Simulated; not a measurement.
**Magnetic state of CaFe2As2 from several starts**

Aim: find out whether CaFe2As2 carries moments, and which collinear order costs least.

Calculated with an electronic-structure code; PBEsol; plane-wave spin-polarised DFT, collinear, PAW, self-consistent single point; PAW set soft_1.

Experimental background.

For CaFe2As2, orthorhombic, antiferromagnetic (earlier neutron work quoted by the paper), “Low energy spin dynamics in the antiferromagnetic phase of CaFe2As2” (2009, arxiv:0902.4492) quotes earlier work: moment (ordered moment per Fe) about 0.8 μB [Literature neutron value, given elsewhere in the paper as roughly 0.8; measured on …].

Report form: the programs' logs are mostly left out.

In doubt: couplings from runs with rigid moments are approximate, which bears on exchange couplings and what follows from them.

## (1) The starting structure

Symmetry: Fmmm, No. 69, orthorhombic system. Conventional cell: a = 5.488 Å, b = 5.495 Å, c = 11.802 Å, α = 90.00°, β = 90.00°, γ = 90.00°. Nearest to Ca lie 8 As at 3.11 Å. Nearest to Fe lie 4 As at 2.45 Å. As has 4 Fe at 2.45 Å and 1 As at 2.92 Å and 4 Ca at 3.11 Å nearest. Farther neighbours are not listed.

## (2) Run 1 (ferro ++)

The first start has every moment pointing the same way.

The input, input.yaml:

```yaml
crystal:
  lattice:
    - [0.0, 2.7476037344, 5.9011939204]
    - [2.7440008356, 0.0, 5.9011939204]
    - [2.7440008356, 2.7476037344, 0.0]
  atoms:
    - { symbol: Ca, position: [0.5, 0.5, 0.5] }
    - { symbol: Fe, position: [0.25, 0.25, 0.25], spin: 2.8 }
    - { symbol: Fe, position: [0.75, 0.75, 0.75], spin: 2.8 }
    - { symbol: As, position: [0.8762355, 0.8762355, 0.1237645] }
    - { symbol: As, position: [0.1237645, 0.1237645, 0.8762355] }
magnetization:
  spin_polarized: true
kpoints:
  mp_grid: { grid: [12, 12, 12] }
hamiltonian:
  xc: pbesol
  pseudopotentials: { kind: paw, paw: { folder: soft_1 }, xc_functional: pbe }
scf:
  occupations: { method: fermi_dirac, width: 0.1 }
  lower_state_search: "off"
checkpoint:
  write: ground.run
  compress: false
  write_wavefunctions: false
  write_every: 100000
```

Launch:

```
$ dft run input.yaml --threads 4 --pin off --max-ram 8192MiB --backend cpu --events-out ev --progress --plain --runs-dir out
```

The job ended after 63 s (4 threads of Arm Neoverse V1, shared host; peak memory 1.5 GiB).

Site moment by atom:

```csv
atom,site moment (μB)
Ca1,0.04
Fe2,2.32
Fe3,2.32
As4,-0.02
As5,-0.02
```

The run ends ferromagnetic, with moments up to 2.32 μB.

## (3) Run 2 (antiferro +−)

Now an order with opposed moments, at the same cutoff and smearing.

input.yaml, as its differences from that of step 2:

```diff
@@ -8,3 +8,3 @@
     - { symbol: Fe, position: [0.25, 0.25, 0.25], spin: 2.8 }
-    - { symbol: Fe, position: [0.75, 0.75, 0.75], spin: 2.8 }
+    - { symbol: Fe, position: [0.75, 0.75, 0.75], spin: -2.8 }
     - { symbol: As, position: [0.8762355, 0.8762355, 0.1237645] }
@@ -26 +26,6 @@
   write_every: 100000
+output:
+  write_density: true
+  write_potential: true
+  elf: true
+  volumetric_format: npy
```

The job ended after 3.3 min (4 threads; peak memory 1.6 GiB; 13 min of CPU time).

Site moment by atom:

```csv
atom,site moment (μB)
Ca1,0.00
Fe2,1.97
Fe3,-1.97
As4,0.00
As5,0.00
```

The run ends antiferromagnetic, with moments up to 1.97 μB, 9.16 meV an atom above the first run in free energy.

Spin density in the ac plane of the conventional cell at fractional y = 0.000, with atoms of Ca and As within 0.2 Å of it.

Ten even steps from '_' (-1.64 × 1e-4 e/Å³) to '@' (1.71 × 1e-4 e/Å³), each cell a mean:
```
++==****++====++++++##++++====
==++--++**======++====****==++
==++==--====++==++====--==++==
==++====++++==++++========++++
++--++======++++======++**==++
##++==::##====--%%__##==..@@__
==++++::**--**::##..**++==##--
======++++==++====++====++==++
========++++==++========++++==
====++**##++--++==++++****====
==++==::::++======++::::======
====++----::====++++**++--==++
++==****++====++==++##++======
==++==++**==++==++==--****==++
++++==----==++--++====--======
++==========++==========++==++
++++--==++++==++++==++====++==
::====**::++**++__%%::++##__@@
++--==**--**--**::##--==++::**
========++++====++==++++==++==
++========++============++====
++==++++**++======++++##**====
==++==::::++======++--::======
====**++++--++==++++====..====
```
Columns run along a (5.5 Å), rows up along c (11.8 Å), edges of the conventional cell, whose origin can differ from the input's. Atoms in or near the plane, at fractional coordinates: Ca at (0.50, 0.00), Ca at (0.00, 0.50), As at (0.50, 0.38), As at (0.00, 0.88), As at (0.00, 0.12), As at (0.50, 0.62).

Valence density in the ac plane of the conventional cell at fractional y = 0.000, with atoms of Ca and As within 0.2 Å of it. It is the smooth field of the valence electrons, not physical close to the nuclei.

Values in e/Å³, 24 rows by 15 columns, each cell a mean:
```
 0  0  0  0  0  1  3  5  4  2  0  0  0  0  0
 3  1  0  0  0  0  1  1  1  0  0  0  0  1  2
29  7  1  0  0  0  0  0  0  0  0  0  0  2 19
16  4  1  0  0  0  0  0  0  0  0  0  0  2 10
 1  1  0  0  0  0  0  0  0  0  0  0  0  0  1
 0  0  0  0  0  0  0  0  0  0  0  0  0  0  0
 0  0  0  0  0  0  0  0  0  0  0  0  0  0  0
 0  0  0  0  0  0  1  3  2  1  0  0  0  0  0
 0  0  0  0  0  1  7 27 16  2  0  0  0  0  0
 0  0  0  0  0  1  5 19 11  2  0  0  0  0  0
 2  1  0  0  0  0  1  1  1  0  0  0  0  1  2
 6  4  1  0  0  0  0  0  0  0  0  0  0  2  5
 5  3  1  0  0  0  0  0  0  0  0  0  0  2  4
 1  1  0  0  0  0  1  3  2  1  0  0  0  0  1
 0  0  0  0  0  1  8 30 17  2  0  0  0  0  0
 0  0  0  0  0  1  4 16 10  1  0  0  0  0  0
 0  0  0  0  0  0  1  1  1  0  0  0  0  0  0
 0  0  0  0  0  0  0  0  0  0  0  0  0  0  0
 0  0  0  0  0  0  0  0  0  0  0  0  0  0  0
 3  1  0  0  0  0  0  0  0  0  0  0  0  1  2
27  7  1  0  0  0  0  0  0  0  0  0  0  2 17
18  5  1  0  0  0  0  0  0  0  0  0  0  2 12
 1  1  0  0  0  0  1  2  2  1  0  0  0  0  1
 0  0  0  0  0  1  4  6  5  2  0  0  0  0  0
```
Columns run along a (5.5 Å), rows up along c (11.8 Å), edges of the conventional cell, whose origin can differ from the input's. Atoms in or near the plane, at fractional coordinates: Ca at (0.50, 0.00), Ca at (0.00, 0.50), As at (0.50, 0.38), As at (0.00, 0.88), As at (0.00, 0.12), As at (0.50, 0.62).

ELF in the ac plane of the conventional cell at fractional y = 0.000, with atoms of Ca and As within 0.2 Å of it. It is the smooth field of the valence electrons, not physical close to the nuclei.

Ten even steps from '0' (0.07) to '9' (0.84), each cell a mean:
```
654106999820356
567511576203776
037730000026751
147642100135752
566432111224565
443332222233344
222334555443322
112356545664321
001476301576310
100377412675101
972047767762058
996013444420399
995024566530289
751167656773036
000477301575100
012466412675310
112346655654221
223333444433322
554332222233455
456532111234665
037741000136751
147730011015762
677402798502676
443107999930244
```
Columns run along a (5.5 Å), rows up along c (11.8 Å), edges of the conventional cell, whose origin can differ from the input's. Atoms in or near the plane, at fractional coordinates: Ca at (0.50, 0.00), Ca at (0.00, 0.50), As at (0.50, 0.38), As at (0.00, 0.88), As at (0.00, 0.12), As at (0.50, 0.62).

## (4) Start 3: antiferro q=(1/2,0,1/2) +−−+

Wavevectors q are in fractions of the reciprocal vectors of the first cell as typed.

The cell is doubled to 10 atoms to hold this order.

input.yaml, the sections that differ from step 3:

```yaml
crystal:
  lattice:
    - [0.0, 5.4952074688, 11.8023878408]
    - [2.7440008356, 0.0, 5.9011939204]
    - [2.7440008356, 5.4952074688, 5.9011939204]
  atoms:
    - { symbol: Ca, position: [0.0, 0.5, 0.5] }
    - { symbol: Ca, position: [0.5, 0.5, 0.5] }
    - { symbol: Fe, position: [0.0, 0.25, 0.25], spin: 2.8 }
    - { symbol: Fe, position: [0.5, 0.25, 0.25], spin: -2.8 }
    - { symbol: Fe, position: [0.0, 0.75, 0.75], spin: -2.8 }
    - { symbol: Fe, position: [0.5, 0.75, 0.75], spin: 2.8 }
    - { symbol: As, position: [0.3762355, 0.8762355, 0.1237645] }
    - { symbol: As, position: [0.8762355, 0.8762355, 0.1237645] }
    - { symbol: As, position: [0.6237645, 0.1237645, 0.8762355] }
    - { symbol: As, position: [0.1237645, 0.1237645, 0.8762355] }
kpoints:
  mp_grid: { grid: [6, 12, 12] }
# magnetization, hamiltonian, scf, checkpoint: as in step 3
# output: removed
```

The job ended after 84 s (4 threads; peak memory 2.7 GiB).

Site moment by atom:

```csv
atom,site moment (μB)
Ca1,0.00
Ca2,0.00
Fe3,2.11
Fe4,-2.11
Fe5,-2.11
Fe6,2.11
As7,0.00
As8,0.00
As9,0.00
As10,0.00
```

The run ends antiferromagnetic, with moments up to 2.11 μB, 22.4 meV an atom below the first run in free energy.

## (5) Order 4, typed as antiferro q=(0,1/2,1/2) +−−+

The density is converged from the given moments; the state reached depends on that start.

This order needs a doubled cell of 10 atoms.

This run holds the same structure in another cell (a 13.019 → 6.509 Å, b 6.508 → 13.016 Å, α 40.2 → 25.8°, β 25.8 → 40.1°).

input.yaml, the sections that differ from step 4:

```yaml
crystal:
  lattice:
    - [0.0, 2.7476037344, 5.9011939204]
    - [5.4880016712, 0.0, 11.8023878408]
    - [5.4880016712, 2.7476037344, 5.9011939204]
  atoms:
    - { symbol: Ca, position: [0.5, 0.0, 0.5] }
    - { symbol: Ca, position: [0.5, 0.5, 0.5] }
    - { symbol: Fe, position: [0.25, 0.0, 0.25], spin: 2.8 }
    - { symbol: Fe, position: [0.25, 0.5, 0.25], spin: -2.8 }
    - { symbol: Fe, position: [0.75, 0.0, 0.75], spin: -2.8 }
    - { symbol: Fe, position: [0.75, 0.5, 0.75], spin: 2.8 }
    - { symbol: As, position: [0.8762355, 0.3762355, 0.1237645] }
    - { symbol: As, position: [0.8762355, 0.8762355, 0.1237645] }
    - { symbol: As, position: [0.1237645, 0.6237645, 0.8762355] }
    - { symbol: As, position: [0.1237645, 0.1237645, 0.8762355] }
kpoints:
  mp_grid: { grid: [12, 6, 12] }
# magnetization, hamiltonian, scf, checkpoint: as in step 4
```

The job ended after 78 s (4 threads; peak memory 2.7 GiB).

The run ends antiferromagnetic, with moments up to 2.11 μB, 22.1 meV an atom below the first run in free energy.

## (6) Start 5: antiferro q=(0,1/2,1/2) +−+−

The cell is doubled to 10 atoms to hold this order.

input.yaml, as its differences from that of step 5:

```diff
@@ -10,4 +10,4 @@
     - { symbol: Fe, position: [0.25, 0.5, 0.25], spin: -2.8 }
-    - { symbol: Fe, position: [0.75, 0.0, 0.75], spin: -2.8 }
-    - { symbol: Fe, position: [0.75, 0.5, 0.75], spin: 2.8 }
+    - { symbol: Fe, position: [0.75, 0.0, 0.75], spin: 2.8 }
+    - { symbol: Fe, position: [0.75, 0.5, 0.75], spin: -2.8 }
     - { symbol: As, position: [0.8762355, 0.3762355, 0.1237645] }
```

Elapsed: 66 s, on 4 threads; peak memory 2.7 GiB; 4.3 min of CPU time.

The run ends antiferromagnetic, with moments up to 2.17 μB, 34.2 meV an atom below the first run in free energy.

## (7) Ranking

Lowest of the starts tried; no proof of the ground state. Ranking, by row:

```csv
typed order,final state,order kept,energy over the lowest (meV an atom),energy (meV a magnetic atom),largest moment (μB),net moment (μB a cell),atoms
"antiferro q=(0,1/2,1/2) +-+-",antiferromagnetic,yes,0,0,2.173,0,10
"antiferro q=(1/2,0,1/2) +--+",antiferromagnetic,yes,11.8,29.5,2.114,0,10
"antiferro q=(0,1/2,1/2) +--+",antiferromagnetic,yes,12.11,30.28,2.115,0,10
ferro ++,ferromagnetic,yes,34.2,85.5,2.321,4.785,5
antiferro +-,antiferromagnetic,yes,43.36,108.4,1.97,0,5
```

## (8) Do the couplings give these energies?

Couplings from a run on the lowest state (rigid moments), the nearest shells, then any above a tenth of the largest J:

```csv
pair,distance (Å),mean J (meV),range within the shell (meV)
Fe–Fe,2.74,-0.0886,24
Fe–Fe,3.88,-8.51,0
Fe–Fe,5.49,-3.57,3.0
Fe–Fe,5.90,-1.49,0
Fe–Fe,6.14,1.06,1.4
Fe–Fe,6.51,-0.123,1.3
Fe–Fe,7.06,0.464,1.6
Fe–Fe,7.77,0.383,0
```

With E = −Σ J e·e over ordered pairs, summed pair by pair out to 9.90 Å, the orders cost (meV a magnetic atom):

```csv
typed order,self-consistent,from the couplings
"antiferro q=(0,1/2,1/2) +-+-",0.0,0.0
"antiferro q=(1/2,0,1/2) +--+",29.5,25.0
"antiferro q=(0,1/2,1/2) +--+",30.3,120.4
ferro ++,85.5,124.4
antiferro +-,108.4,140.3
```

## (9) Results

```
lowest state found                : antiferromagnetic (typed antiferro q=(0,1/2,1/2) +−+−)
largest site moment in that state : 2.17 μB
net moment a cell in that state   : 0 μB
next state                        : antiferromagnetic, 29.5 meV a magnetic atom higher
```

What this shows: Of the runs that finished, the antiferromagnetic state from the start «antiferro q=(0,1/2,1/2) +−+−» lies lowest, with moments up to 2.17 μB, 30 meV a magnetic atom below the next, another antiferromagnetic state. The couplings rank the orders as the self-consistent runs do; the largest miss is 90.2 meV, on an order at 30.3 meV. These are free energies at a smearing of 0.1 eV; extrapolated to zero width the step to the next state is 36.6 meV a magnetic atom.

What this leaves open: Only free energies at a smearing of 0.1 eV are compared; with states at the Fermi level the differences shift at zero width. Only 5 distinct end states were reached, which is no proof of the ground state: further patterns and wavevectors are not in the ranking. Computed site moments are spin alone, inside a sphere; measured ones hold the orbital part as well. The cell is a computed entry of a database, at its computed volume; whether it is the phase that this substance takes at low temperature was not checked, so the results belong to this structure alone. The program's own search for lower states was off in the run that this rests on.

Calculation against experiment:

```
        quantity  measured           PBEsol
moment (Fe) (μB)       0.8  2.17 (+171.7 %)
```

Measured values from arxiv:0902.4492 (2009).

**Verdict.** The moment is off by +171.7 %. No cell relaxation is part of this session.

[Logs and program files are shortened in this print: banners, set-up blocks, solver, clock and traceback lines can be left out without a mark of their own.]

[Logs are printed without paths, hosts, clocks, repeated set-up lines and the standing remarks that a program may print on its own settings, such as how far it seeks lower states.]

[Hosts, paths, dates, database ids (printed as entryN), source tags and the programs' standing remarks are cut or masked in the printed files.]

[Where a cell is said to come from a database of computed structures, the database is the Materials Project.]
